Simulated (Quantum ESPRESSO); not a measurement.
## Energy mapping worked by hand: CrPbO3

Aim: get Heisenberg couplings of CrPbO3 from the energies of collinear orders, with pencil and paper, and test them on an order left out of the fit.

Main program and level: Quantum ESPRESSO 7.5; PBE with U = 3.5 eV on Cr d (ortho-atomic projectors); plane waves with GBRV 1.5 PBE potentials, no spin-orbit coupling.

The experiments to compare with:

“Unraveling structural, electronic, and magnetic ambiguities in Pb1-deltaCrO3 with an insulating charge-transfer band structure” (2024, arxiv:2410.11649) quotes from earlier work for PbCrO3, cubic perovskite (earlier literature sample): moment (ordered Cr moment from earlier neutron diffraction) 2.2 μB [literature value quoted from earlier neutron diffraction; measurement temperature not …].

### 1. Set-up

Symmetry: Pm-3m, No. 221, cubic system. The conventional cell has a = 4.011 Å, b = 4.011 Å, c = 4.011 Å, α = 90.00°, β = 90.00°, γ = 90.00°. Cr has 6 O at 2.01 Å nearest. Nearest to Pb lie 12 O at 2.84 Å. O has 2 Cr at 2.01 Å nearest. Farther neighbours and most contacts between anions are not listed.

The cell comes from Materials Project 2023-11-01, a database of computed structures, and need not be the stable phase.

### 2. The parallel order

All energies count from this run.

The input, pw.in:

```
&CONTROL
  calculation = 'scf'
  prefix = 'pwscf'
  outdir = './tmp'
  pseudo_dir = './pseudo'
  disk_io = 'nowf'
/
&SYSTEM
  ibrav = 0
  celldm(1) = 8
  nat = 5
  ntyp = 3
  ecutwfc = 40
  ecutrho = 280
  nbnd = 34
  occupations = 'smearing'
  smearing = 'fd'
  degauss = 0.00367493
  nspin = 2
  starting_magnetization(1) = 0.2143
  starting_magnetization(2) = 0
  starting_magnetization(3) = 0
/
&ELECTRONS
  conv_thr = 1d-08
  electron_maxstep = 150
  mixing_beta = 0.3
/
ATOMIC_SPECIES
Cr     51.9961 cr_pbe_v1.5.uspp.F.UPF
Pb    207.2000 pb_pbe_v1.uspp.F.UPF
O      15.9990 o_pbe_v1.2.uspp.F.UPF
CELL_PARAMETERS alat
   0.9475086788874    0.0000000000000    0.0000000000000
   0.0000000000000    0.9475086788874    0.0000000000000
   0.0000000000000    0.0000000000000    0.9475086788874
ATOMIC_POSITIONS crystal
Cr      0.0000000000    0.0000000000    0.0000000000
Pb      0.5000000000    0.5000000000    0.5000000000
O       0.0000000000    0.0000000000    0.5000000000
O       0.0000000000    0.5000000000    0.0000000000
O       0.5000000000    0.0000000000    0.0000000000
K_POINTS automatic
6 6 6 0 0 0
HUBBARD {ortho-atomic}
U Cr-3d 3.5000
```

Command:

```console
> OMP_NUM_THREADS=1 mpirun -n 4 pw.x -nk 4 -in pw.in > pw.out
```

The program printed:

```text
Program PWSCF v.7.5 starts
     [... lines left out ...]
     number of atoms/cell      =            5
     [... lines left out ...]
     number of electrons       =        46.00
     number of Kohn-Sham states=           34
     kinetic-energy cutoff     =      40.0000  Ry
     charge density cutoff     =     280.0000  Ry
     scf convergence threshold =      1.0E-08
     [... lines left out ...]
     48 Sym. Ops., with inversion, found
     [... lines left out ...]
     number of k points=    20  Fermi-Dirac smearing, width (Ry)=  0.0037
     [... lines left out ...]
     iteration # 14     ecut=    40.00 Ry     beta= 0.30
     [... lines left out ...]
     Magnetic moment per site  (integrated on atomic sphere of radius R)
     atom   1 (R=0.195)  charge= 10.8486  magn=  2.2723
     atom   2 (R=0.276)  charge= 11.2643  magn= -0.0394
     atom   3 (R=0.195)  charge=  5.4148  magn= -0.2099
     atom   4 (R=0.195)  charge=  5.4148  magn= -0.2099
     atom   5 (R=0.195)  charge=  5.4148  magn= -0.2099
     [... lines left out ...]
     Tr[ns(  1)] (up, down, total) =   3.37799  0.64987  4.02786
     [... lines left out ...]
     the Fermi energy is     9.7374 ev
!    total energy              =    -436.45972339 Ry
     estimated scf accuracy    <          2.9E-09 Ry
     smearing contrib. (-TS)   =      -0.00182731 Ry
     [... lines left out ...]
     total magnetization       =     2.00 Bohr mag/cell
     absolute magnetization    =     3.43 Bohr mag/cell
     convergence has been achieved in  14 iterations
   JOB DONE.
```

Elapsed: 13 s, on 4 MPI ranks of Intel Xeon 6975P-C (Granite Rapids), shared host; peak memory 0.47 GiB; 52 s of CPU time.

Spin moment in the atom's sphere by atom:

| atom | spin moment in the atom's sphere (μB) |
| --- | --- |
| Cr1 | 2.27 |
| Pb2 | -0.04 |
| O3 | -0.21 |
| O4 | -0.21 |
| O5 | -0.21 |

Read from the output:

| Item | Value |
| --- | --- |
| smearing term TS | 0.02486 eV |
| magnetization | 2.001 μB |
| absolute magnetization | 3.435 μB |
| final state | ferromagnetic |

### 3. The orders used for the fit

The other orders were run with the same settings, on meshes that hold the same points. Free energies are divided by the number of Cr atoms; q is in fractions of the reciprocal vectors of the first run's cell.

| order | atoms | mesh | free energy (eV) | eV per Cr | largest moment (μB) |
| --- | --- | --- | --- | --- | --- |
| F + | 5 | 6×6×6 | -5938.3371 | -5938.3371 | 2.27 |
| AF q=(0,0,1/2) +- | 10 | 6×6×3 | -11876.5048 | -5938.2524 | 2.25 |
| AF q=(1/2,1/2,1/2) +- | 10 | 3×6×6 | -11876.4715 | -5938.2357 | 2.27 |

### 4. Counting neighbours

With E = −Σ J e_i·e_j over ordered pairs of unit vectors, turning a neighbour from parallel to opposed costs 2J a Cr atom. So an order lies 2 Σ n J over the parallel one, n being the opposed neighbours in each shell.

| shell | distance (Å) | neighbours | opposed in AF q=(0,0,1/2) +- | opposed in AF q=(1/2,1/2,1/2) +- | opposed in AF q=(0,1/2,1/2) +- |
| --- | --- | --- | --- | --- | --- |
| J1 | 4.01 | 6 | 2 | 6 | 4 |
| J2 | 5.67 | 12 | 8 | 0 | 8 |
| J3 | 6.95 | 8 | 8 | 8 | 0 |

Only J1 and J2 are kept.

### 5. Solving

```
2 × 2 × J1 + 2 × 8 × J2 = +84.6 meV    (AF q=(0,0,1/2) +-)
2 × 6 × J1 = +101.3 meV    (AF q=(1/2,1/2,1/2) +-)
J1 = +8.44 meV
J2 = +3.18 meV
```

### 6. The test

The couplings now give the orders that were left out:

```
2 × 4 × (+8.44) + 2 × 8 × (+3.18) = +118.4 meV    (AF q=(0,1/2,1/2) +-)
```

The runs themselves:

| order | atoms | mesh | free energy (eV) | eV per Cr | largest moment (μB) | over the parallel order (meV) | foretold (meV) |
| --- | --- | --- | --- | --- | --- | --- | --- |
| AF q=(0,1/2,1/2) +- | 10 | 6×3×6 | -11876.5233 | -5938.2617 | 2.26 | +75.4 | +118.4 |

### 7. Outcome

| Item | Value |
| --- | --- |
| J1 (Cr–Cr at 4.01 Å) | 8.44 meV |
| J2 (Cr–Cr at 5.67 Å) | 3.18 meV |
| largest miss on the orders left out | 43 meV |

**Reading.** The model misses the order left out by 43 meV, 42 % of the largest energy difference, so it fails: these couplings alone don't describe the crystal. The largest moment changes by 1.1 % between the orders. Shells that were dropped are folded into the couplings or show in the miss. A computed site moment is spin alone and hangs on the region that is counted: the program's spheres do not touch and miss the tail of the moment. Measured moments hold any orbital part as well, and belong to the order of the sample, which need not be the order of this run. The smearing term is large for its width, so states at the Fermi level are partly filled: at this level the cell is a metal or has a gap of a few widths at most.

Comparison with the measured values:

| quantity | measured | in the sphere | projected shell |
| --- | --- | --- | --- |
| moment (Cr) (μB) | 2.2 | 2.27 (+3.3 %) | 2.73 (+24.0 %) |

Measured values from arxiv:2410.11649 (2024).

How well it matches: For the moment, of the levels listed nearest comes in the sphere (+3.3 %) and farthest projected shell (+24.0 %). No cell relaxation is part of this session.

[Logs and program files are shortened in this print: banners, set-up blocks, solver, clock and traceback lines can be left out without a mark of their own.]

[Logs are printed without paths, hosts, clocks, repeated set-up lines and the standing remarks that a program may print on its own settings, such as how far it seeks lower states.]

[Hosts, paths, dates, database ids (printed as entryN), source tags and the programs' standing remarks are cut or masked in the printed files.]

[Where a cell is said to come from a database of computed structures, the database is the Materials Project.]
